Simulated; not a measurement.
**AlN (F-43m): Al_i (6-fold void), q = +1**

Wanted: the geometry of Al_i (6-fold void) at charge +1 in AlN (F-43m), and the states that it brings. We take a cell of 54 host atoms with 1 Al put in.

Calculated with an electronic-structure code; plane-wave PAW DFT, r2SCAN and PBEsol; relaxation and single points of a defect supercell at fixed charge in a uniform background.

## (1) The structure

The cell holds 55 atoms: 28 Al and 27 N. Cell: a = 9.269 Å, b = 9.269 Å, c = 9.269 Å, α = 60.0°, β = 60.0°, γ = 60.0°. It derives from AlN (space group F-43m). Nearest the centre at fractional (0.875, 0.208, 0.208): Al55 at 0.00 Å, N2 at 1.81 Å, Al3 at 1.81 Å, Al7 at 1.81 Å, N44 at 1.81 Å, N40 at 1.81 Å, Al45 at 1.81 Å, N38 at 2.84 Å. The cell carries charge +1.

As a file:

```xyz
55
Lattice="0.0000 6.5542 6.5542 6.5542 0.0000 6.5542 6.5542 6.5542 0.0000" Properties=species:S:1:pos:R:3 pbc="T T T"
Al    0.0000    0.0000    0.0000
N     1.0924    1.0924    1.0924
Al    2.1847    2.1847    0.0000
N     3.2771    3.2771    1.0924
Al    4.3695    4.3695    0.0000
N     5.4618    5.4618    1.0924
Al    2.1847    0.0000    2.1847
N     3.2771    1.0924    3.2771
Al    4.3695    2.1847    2.1847
N     5.4618    3.2771    3.2771
Al    6.5542    4.3695    2.1847
N     7.6466    5.4618    3.2771
Al    4.3695    0.0000    4.3695
N     5.4618    1.0924    5.4618
Al    6.5542    2.1847    4.3695
N     7.6466    3.2771    5.4618
Al    8.7389    4.3695    4.3695
N     9.8313    5.4618    5.4618
Al    0.0000    2.1847    2.1847
N     1.0924    3.2771    3.2771
Al    2.1847    4.3695    2.1847
N     3.2771    5.4618    3.2771
Al    4.3695    6.5542    2.1847
N     5.4618    7.6466    3.2771
Al    2.1847    2.1847    4.3695
N     3.2771    3.2771    5.4618
Al    4.3695    4.3695    4.3695
N     5.4618    5.4618    5.4618
Al    6.5542    6.5542    4.3695
N     7.6466    7.6466    5.4618
Al    4.3695    2.1847    6.5542
N     5.4618    3.2771    7.6466
Al    6.5542    4.3695    6.5542
N     7.6466    5.4618    7.6466
Al    8.7389    6.5542    6.5542
N     9.8313    7.6466    7.6466
Al    0.0000    4.3695    4.3695
N     1.0924    5.4618    5.4618
Al    2.1847    6.5542    4.3695
N     3.2771    7.6466    5.4618
Al    4.3695    8.7389    4.3695
N     5.4618    9.8313    5.4618
Al    2.1847    4.3695    6.5542
N     3.2771    5.4618    7.6466
Al    4.3695    6.5542    6.5542
N     5.4618    7.6466    7.6466
Al    6.5542    8.7389    6.5542
N     7.6466    9.8313    7.6466
Al    4.3695    4.3695    8.7389
N     5.4618    5.4618    9.8313
Al    6.5542    6.5542    8.7389
N     7.6466    7.6466    9.8313
Al    8.7389    8.7389    8.7389
N     9.8313    9.8313    9.8313
Al    2.7309    7.1004    7.1004
```

Screening for the image-charge correction: ε∞ = 4.64, ε0 = 8.51, computed on the host (DFPT, PBEsol, on the r2SCAN cell), and a cell off the functional's own equilibrium shifts the ionic part.

The cell's shortest repeat is 9.3 Å.

## (2) Relaxing the atoms, r2SCAN

Random displacements of about 0.05 Å break the site symmetry at the start, so that the relaxation can reach a distorted minimum if there is one. Forces are taken at one point at (¼, ¼, ¼). The cell holds 1 electron fewer than the neutral one, with a uniform background that keeps it neutral on the whole.

Contents of qp1.relax/input.yaml:

```yaml
crystal:
  lattice:
    - [0.0, 2.18472995, 2.18472995]
    - [2.18472995, 0.0, 2.18472995]
    - [2.18472995, 2.18472995, 0.0]
  atoms:
    - { symbol: Al, position: [0.0, 0.0, 0.0] }
    - { symbol: "N", position: [0.25, 0.25, 0.25] }
  supercell: [3, 3, 3]
  defects:
    - { interstitial: { symbol: Al, position: [0.875, 0.208333, 0.208333] } }
total_charge: 1
basis:
  ecutwfc: 500
  xc_grid: 2
hamiltonian:
  xc: r2scan
  pseudopotentials: { kind: paw, paw: { folder: soft_1 } }
kpoints:
  mp_grid: { grid: [1, 1, 1], shift: [0.25, 0.25, 0.25] }
scf:
  occupations: { method: fixed }
  max_iter: 100
output:
  forces: true
  charged_corrections: { epsilon: 4.64, static_epsilon: 8.51 }
relax:
  f_tol: 0.02
  max_steps: 80
  random_displacement: { amplitude: 0.05, seed: 7006 }
checkpoint:
  write: "../qp1.relax.run"
  compress: false
  write_wavefunctions: true
  write_every: 100000
```

Run with:

```sh
$ dft run input.yaml --threads 4 --pin off --max-ram 7536MiB --backend cpu --events-out ev --progress --plain --runs-dir out
```

Numbers of over 12 decimals in the logs are rounded to 6 here.

What it wrote:

```text
[... repeated set-up lines and file paths are left out, and long positions are rounded to six places ...]
Engine: dft, aarch64-unknown-linux-gnu
Pseudopotentials: kind: paw
Pseudopotential: Al, paw, valence charge 3, recommended cutoff 500 eV (meta_gga), soft_1/Al.paw
Pseudopotential: N, paw, valence charge 5, recommended cutoff 500 eV (meta_gga), soft_1/N.paw
Functional definition: r2SCAN
  parameter k0 = 0.174
  parameter k1 = 0.065
  parameter a1 = 4.9479
  exchange = r2scan_x(k0 = k0, k1 = k1, a1 = a1)
  correlation = r2scan_c
Crystal: 55 atoms, lattice volume = 563.102 Å³
Basis set: ecut = 500 eV, 14331 PW (Γ), exchange–correlation on 144×144×144 points (8 copies of the dense FFT grid, shifted against one another)
Bands: 164, of which v1, the nominal top of the filled ones, is band 109 counted from 1 (108 counted from 0)
Symmetry: 1 space group operations
k-points: 1
Non-local potential: Al, projectors of the file, l = 0: 2, l = 1: 2, l = 2: 1
Non-local potential: N, projectors of the file, l = 0: 2, l = 1: 2, l = 2: 1
PAW form: soft (Blöchl's): semilocal exchange-correlation on the pseudo side does not see the compensation charge
PAW frozen core: Al, regenerated for the run's functional (the file was generated under x = pbe(κ = 0.804, μ = 0.219515), c = pbe(β = 0.066725))
PAW frozen core: N, regenerated for the run's functional (the file was generated under x = pbe(κ = 0.804, μ = 0.219515), c = pbe(β = 0.066725))
PAW one-centre angular grid: Al, 302 points (default); XC on 160 Gauss nodes
PAW one-centre angular grid: N, 302 points (default); XC on 160 Gauss nodes
Initial density: superposition of atomic densities (chi_scale 0.1, normalization cell, long waves kept (reshape's long-wave potential 0.14 eV rms))
Initial wavefunctions: pseudopotential atomic-orbital guess
Functional: x = r2scan, c = r2scan; τ floored in thin density (d = 2e-4 eV/Å³)
SCF iter   1: F=—  HF=-25628.805533 eV  |F-HF|=—  |Δ(HF+E_count)|=         —  Δρ=1.40e-1  dr2=1.39e2  dr2_τ=1.54e1  ethr=3.10e-3  ⟨swp⟩=5.0  Hψ=573  notcnv=0  defer=52
preconditioner: auto → Resta (q_TF=auto, 2.329 Å⁻¹)  ε∞=3.3  [insulator: Δε(μ)=2.123 eV  Ē_g=15.276 eV  n_scr=112 (ndim 8)  ℏωp=23.1 eV  f_vac=0.000  ε∞_Penn≈3.3]
SCF iter   2: F=—  HF=-25594.100809 eV  |F-HF|=—  |Δ(HF+E_count)|=    3.47e1  Δρ=4.87e-2  dr2=1.02e1  dr2_τ=2.98e0  ethr=3.10e-3  ⟨swp⟩=3.0  Hψ=323  notcnv=0  defer=52
SCF iter   3: F=—  HF=-25596.228522 eV  |F-HF|=—  |Δ(HF+E_count)|=    2.13e0  Δρ=2.43e-2  dr2=2.22e0  dr2_τ=1.24e-1  ethr=3.10e-3  ⟨swp⟩=2.0  Hψ=199  notcnv=0  defer=52
SCF iter   4: F=—  HF=-25596.490710 eV  |F-HF|=—  |Δ(HF+E_count)|=   2.62e-1  Δρ=3.04e-3  dr2=3.99e-2  dr2_τ=6.86e-3  ethr=1.02e-3  ⟨swp⟩=3.0  Hψ=283  notcnv=0  defer=52
SCF iter   5: F=—  HF=-25596.495059 eV  |F-HF|=—  |Δ(HF+E_count)|=   4.35e-3  Δρ=1.00e-3  dr2=4.92e-3  dr2_τ=8.55e-4  ethr=1.83e-5  ⟨swp⟩=3.0  Hψ=228  notcnv=0  defer=53
SCF iter   6: F=—  HF=-25596.494948 eV  |F-HF|=—  |Δ(HF+E_count)|=   1.11e-4  Δρ=3.52e-4  dr2=6.05e-4  dr2_τ=8.24e-5  ethr=2.26e-6  ⟨swp⟩=2.0  Hψ=275  notcnv=0  defer=53
SCF iter   7: F=—  HF=-25596.495058 eV  |F-HF|=—  |Δ(HF+E_count)|=   1.10e-4  Δρ=7.82e-5  dr2=3.42e-5  dr2_τ=2.60e-6  ethr=2.78e-7  ⟨swp⟩=2.0  Hψ=226  notcnv=0  defer=53
SCF iter   8: F=-25596.495064 eV  HF=-25596.495068 eV  |F-HF|=3.86e-6  |Δ(HF+E_count)|=   9.62e-6  Δρ=3.30e-5  dr2=5.83e-6  dr2_τ=9.40e-7  ethr=4.59e-9  ⟨swp⟩=4.0  Hψ=468  notcnv=0
SCF 1 converged in 8 iterations: F = -25596.495064 eV  dr2 = 5.83e-6
  greatest PAW one-centre occupation: 0.809 electrons in one spin orbital (limit 2), on the N atom at site 39 (counted from 0), in its partial waves of l = 0
relax step   1: F+E_penalty+E_count = -25596.49506392 eV  Δ(F+E_penalty+E_count) = +0.000e0 eV  max|allowed force component| = 1.412e1 eV/Å  Δτ_max = 0.0000 Å  (8 SCF iters, dr2 threshold 1.00e-5 eV, accepted)
[... the SCF cycles and remarks between the steps are left out from here to the last step ...]
relax step   2: F+E_penalty+E_count = -25603.56848011 eV  Δ(F+E_penalty+E_count) = -7.073e0 eV  max|allowed force component| = 5.856e0 eV/Å  Δτ_max = 0.1968 Å  (6 SCF iters, dr2 threshold 1.00e-4 eV, accepted)
relax step   3: F+E_penalty+E_count = -25605.68063199 eV  Δ(F+E_penalty+E_count) = -2.112e0 eV  max|allowed force component| = 1.928e0 eV/Å  Δτ_max = 0.1927 Å  (6 SCF iters, dr2 threshold 1.00e-4 eV, accepted)
relax step   4: F+E_penalty+E_count = -25606.16283465 eV  Δ(F+E_penalty+E_count) = -4.822e-1 eV  max|allowed force component| = 7.823e-1 eV/Å  Δτ_max = 0.2000 Å  (5 SCF iters, dr2 threshold 1.00e-4 eV, accepted)
relax step   5: F+E_penalty+E_count = -25606.56333112 eV  Δ(F+E_penalty+E_count) = -4.005e-1 eV  max|allowed force component| = 6.746e-1 eV/Å  Δτ_max = 0.1912 Å  (5 SCF iters, dr2 threshold 6.64e-5 eV, accepted)
relax step   6: F+E_penalty+E_count = -25607.00110540 eV  Δ(F+E_penalty+E_count) = -4.378e-1 eV  max|allowed force component| = 7.176e-1 eV/Å  Δτ_max = 0.1952 Å  (5 SCF iters, dr2 threshold 7.49e-5 eV, accepted)
relax step   7: F+E_penalty+E_count = -25607.18196041 eV  Δ(F+E_penalty+E_count) = -1.809e-1 eV  max|allowed force component| = 9.350e-1 eV/Å  Δτ_max = 0.1938 Å  (5 SCF iters, dr2 threshold 1.00e-4 eV, accepted)
relax step   8: F+E_penalty+E_count = -25606.92691607 eV  Δ(F+E_penalty+E_count) = +2.550e-1 eV  max|allowed force component| = 1.087e0 eV/Å  Δτ_max = 0.1984 Å  (6 SCF iters, dr2 threshold 1.00e-4 eV, rejected (line search))
relax step   9: F+E_penalty+E_count = -25607.28124060 eV  Δ(F+E_penalty+E_count) = -9.928e-2 eV  max|allowed force component| = 3.310e-1 eV/Å  Δτ_max = 0.0953 Å  (8 SCF iters, accepted)
relax step  10: F+E_penalty+E_count = -25607.30184519 eV  Δ(F+E_penalty+E_count) = -2.060e-2 eV  max|allowed force component| = 1.349e-1 eV/Å  Δτ_max = 0.0252 Å  (5 SCF iters, dr2 threshold 1.37e-5 eV, accepted)
relax step  11: F+E_penalty+E_count = -25607.30696352 eV  Δ(F+E_penalty+E_count) = -5.118e-3 eV  max|allowed force component| = 6.596e-2 eV/Å  Δτ_max = 0.0105 Å  (5 SCF iters, dr2 threshold 2.28e-6 eV, accepted)
relax step  12: F+E_penalty+E_count = -25607.30772762 eV  Δ(F+E_penalty+E_count) = -7.641e-4 eV  max|allowed force component| = 9.041e-3 eV/Å  Δτ_max = 0.0031 Å  (5 SCF iters, dr2 threshold 7.23e-7 eV, accepted)
iter 1 solved again at ethr=2.84e-11 eV; its pass at ethr=3.10e-3 eV (dr2=6.20e-8 eV) is discarded
SCF iter   1: F=—  HF=-25607.307728 eV  |F-HF|=—  |Δ(HF+E_count)|=         —  Δρ=3.23e-6  dr2=6.19e-8  dr2_τ=8.74e-9  ethr=2.84e-11  ⟨swp⟩=1.0  Hψ=386  notcnv=0  defer=46
SCF iter   2: F=-25607.307728 eV  HF=-25607.307728 eV  |F-HF|=3.23e-9  |Δ(HF+E_count)|=   4.08e-9  Δρ=1.15e-6  dr2=7.91e-9  dr2_τ=1.40e-9  ethr=2.84e-11  ⟨swp⟩=3.0  Hψ=386  notcnv=0
SCF 13 converged in 2 iterations: F = -25607.307728 eV  dr2 = 7.91e-9
relax step  13: F+E_penalty+E_count = -25607.30772765 eV  Δ(F+E_penalty+E_count) = -2.679e-8 eV  max|allowed force component| = 9.046e-3 eV/Å  Δτ_max = 0.0000 Å  (2 SCF iters, accepted)
NSCF: frozen V_eff on 1 k-points
the band table was solved once a step of the walk had ended and its energy, with any forces and stress, was formed, with the checks that follow a solve (956 applications of the Hamiltonian). They found nothing against the state; [...]
iter 1 solved again at ethr=3.62e-12 eV; its pass at ethr=3.10e-3 eV (dr2=7.90e-9 eV) is discarded
SCF iter   1: F=—  HF=-25607.307728 eV  |F-HF|=—  |Δ(HF+E_count)|=         —  Δρ=1.15e-6  dr2=7.90e-9  dr2_τ=1.39e-9  ethr=3.62e-12  ⟨swp⟩=1.0  Hψ=457  notcnv=0
SCF iter   2: F=-25607.307728 eV  HF=-25607.307728 eV  |F-HF|=1.49e-9  |Δ(HF+E_count)|=   2.67e-9  Δρ=7.35e-7  dr2=3.25e-9  dr2_τ=7.60e-11  ethr=3.62e-12  ⟨swp⟩=2.0  Hψ=277  notcnv=0
SCF 14 converged in 2 iterations: F = -25607.307728 eV  dr2 = 3.25e-9
NSCF: frozen V_eff on 1 k-points
the band table was solved once a step of the walk had ended and its energy, with any forces and stress, was formed, with the checks that follow a solve (626 applications of the Hamiltonian). They found nothing against the state; [...]
SCF converged after 2 iterations
Free energy (F): -25607.307728 eV
Harris-Foulkes:  -25607.307728 eV  (|F-HF|=1.49e-9)
Internal energy: -25607.307728 eV  (E = F + TS)
E sigma→0 (E₀):  -25607.307728 eV
Fermi energy:    10.929545 eV
--- Per-component energies (eV) ---
  E_band       = 365.543986
  E_kinetic    = 4302.374353
  E_local      = -5660.136467  (includes V_loc(G=0)·N_el)
  E_nonlocal   = 1187.594237
  E_hartree    = 2123.350158
  E_xc         = -2633.581908
  E_vxc        = -3211.902327  (∫ρ·V_xc dr)
  E_paw        = -16811.679790  (= ΣΔE_a)
  E_vpaw       = -669.962470  (= ΣTr[D̂ρ^β])
  E_aug_tail   = -0.000170  (compensation charges beyond the density's cutoff)
  E_vtau       = 170.876422  (kinetic-family band-sum trace: ∫τ·v_τ [+ j·A + Jᵃ·Aᵃ] dr)
  E_ewald      = -8112.746864
  E_core_change = -2.481276  (= ΣΔE_core)
  E_smearing   = -0.000000  (= −TS)
  E_closure    = 0.000000  (closes the sum)
  E_deformation_potential = 17.640266  (in the stress; not in F)
  Σ components = -25607.307728   (vs F -25607.307728, Δ=0.00e0)
--- Forces (eV/Å), atoms counted from 1 ---
  atom   1  Al     0.00568008    -0.00248211    -0.00344954
  atom   2  N     -0.00660142     0.00582598     0.00517124
  atom   3  Al    -0.00251231    -0.00579190    -0.00030736
  [... 3 atoms left out ...]
  atom   7  Al    -0.00332371    -0.00404682    -0.00862335
  [... 30 atoms left out ...]
  atom  38  N      0.00005667     0.00159554     0.00092531
  atom  39  Al    -0.00405910    -0.00259381     0.00471257
  atom  40  N      0.00408059     0.00539854    -0.00571747
  [... 3 atoms left out ...]
  atom  44  N      0.00593119    -0.00669853     0.00646463
  atom  45  Al    -0.00711125    -0.00651406    -0.00422137
  [... 9 atoms left out ...]
  atom  55  Al    -0.00088292    -0.00117279     0.00156164
  max |Σ_I F_I| component: 3.12e-2 eV/Å
--- Charged-cell corrections in eV (Makov–Payne, q = +1.000 e, ε = 8.510) ---
  F (periodic)     = -25607.307728  (uncorrected; the corrections below are reported, never added to it)
  E_corr1          = +0.295917  (monopole, q²α_M/2εL)
  F Makov-Payne    = -25607.011811  (F + E_corr1; no measured alignment; for a localised charge, not one spread in a band: unchecked)
  no potential alignment in this run, which stands beside a crystal: run the host's input off dft write-host-input, and read the two finished runs by dft place-levels (neither reads a slab, a wire or a sheet, whose cell leaves a vacuum)
--- Band table (eV) ---
  k-point 0: bands = ["-9.0925", "-8.2781", "-7.8443", "-7.8437", [... 156 left out ...] "18.6934", "18.7792", "18.7794", "18.8581"]
--- Relaxed structure (13 steps of the walk, 12 accepted, 0 SCFs on fresh bases) ---
  F+E_penalty+E_count = -25607.30772765 eV   max|allowed force component| = 9.046e-3 eV/Å
  atoms:
    - { symbol: Al, position: [0.019740, -0.016443, -0.015202] }
    - { symbol: N, position: [0.084894, 0.075395, 0.076628] }
    - { symbol: Al, position: [0.013811, -0.000743, 0.346721] }
    [... 3 atoms left out ...]
    - { symbol: Al, position: [0.013820, 0.345467, 0.000523] }
    [... 30 atoms left out ...]
    - { symbol: N, position: [0.756957, 0.088612, 0.089839] }
    - { symbol: Al, position: [0.651919, -0.016446, 0.352612] }
    - { symbol: N, position: [0.743745, 0.075378, 0.417784] }
    [... 3 atoms left out ...]
    - { symbol: N, position: [0.743746, 0.416534, 0.076615] }
    - { symbol: Al, position: [0.667683, 0.345450, 0.346704] }
    [... 9 atoms left out ...]
    - { symbol: Al, position: [0.839729, 0.171377, 0.172621] }
```

The job ended after 92 s (4 threads of Arm Neoverse V1, shared host; peak memory 1.2 GiB; 5.8 min of CPU time).

The steps of the relaxation:

| step | energy less that of the first step (eV) | largest force component (eV/Å) |
| --- | --- | --- |
| 1 | 0.0000 | 14.1211 |
| 2 | -7.0734 | 5.8560 |
| 3 | -9.1856 | 1.9282 |
| 4 | -9.6678 | 0.7823 |
| 5 | -10.0683 | 0.6746 |
| 6 | -10.5060 | 0.7176 |
| 7 | -10.6869 | 0.9350 |
| 8 | -10.4319 | 1.0869 |
| 9 | -10.7862 | 0.3310 |
| 10 | -10.8068 | 0.1349 |
| 11 | -10.8119 | 0.0660 |
| 12 | -10.8127 | 0.0090 |
| 13 | -10.8127 | 0.0090 |

Relaxation step 8 was tried and not accepted.

The atoms that moved most (Å, from the sites as typed, ahead of the random displacement, the mean shift of all atoms taken out):

| atom | dx | dy | dz | length |
| --- | --- | --- | --- | --- |
| Al55 | -0.473 | -0.473 | -0.473 | 0.820 |
| Al45 | 0.170 | 0.086 | 0.086 | 0.209 |
| Al7 | 0.086 | 0.086 | 0.170 | 0.209 |
| Al3 | 0.086 | 0.170 | 0.086 | 0.209 |
| Al43 | 0.022 | -0.204 | 0.022 | 0.207 |
| Al39 | 0.022 | 0.022 | -0.204 | 0.207 |
| Al1 | -0.204 | 0.022 | 0.022 | 0.206 |
| N38 | 0.080 | 0.080 | 0.080 | 0.139 |

The largest force component ends at 0.0090 eV/Å, within the tolerance of 0.02 eV/Å. The energy fell by 10.81 eV, counted from the randomly displaced start.

Neighbours of Al55 at the end:

| atom | distance (Å) |
| --- | --- |
| N44 | 1.869 |
| N40 | 1.870 |
| N2 | 1.870 |
| N38 | 1.879 |
| Al45 | 2.282 |
| Al7 | 2.282 |
| Al3 | 2.282 |
| Al39 | 2.463 |
| Al1 | 2.463 |
| Al43 | 2.463 |

[end of part 1 of 2]

[Logs are printed without paths, hosts, clocks, repeated set-up lines and the standing remarks that a program may print on its own settings, such as how far it seeks lower states.]

[Hosts, paths, dates, database ids (printed as entryN), source tags and the programs' standing remarks are cut or masked in the printed files.]

[A defect's name tells the site on which it was built; relaxed atoms can leave that site.]

[For some hosts the program warned that the k-mesh of the response run may be too coarse for force constants and the static dielectric constant; such warnings are not shown here.]
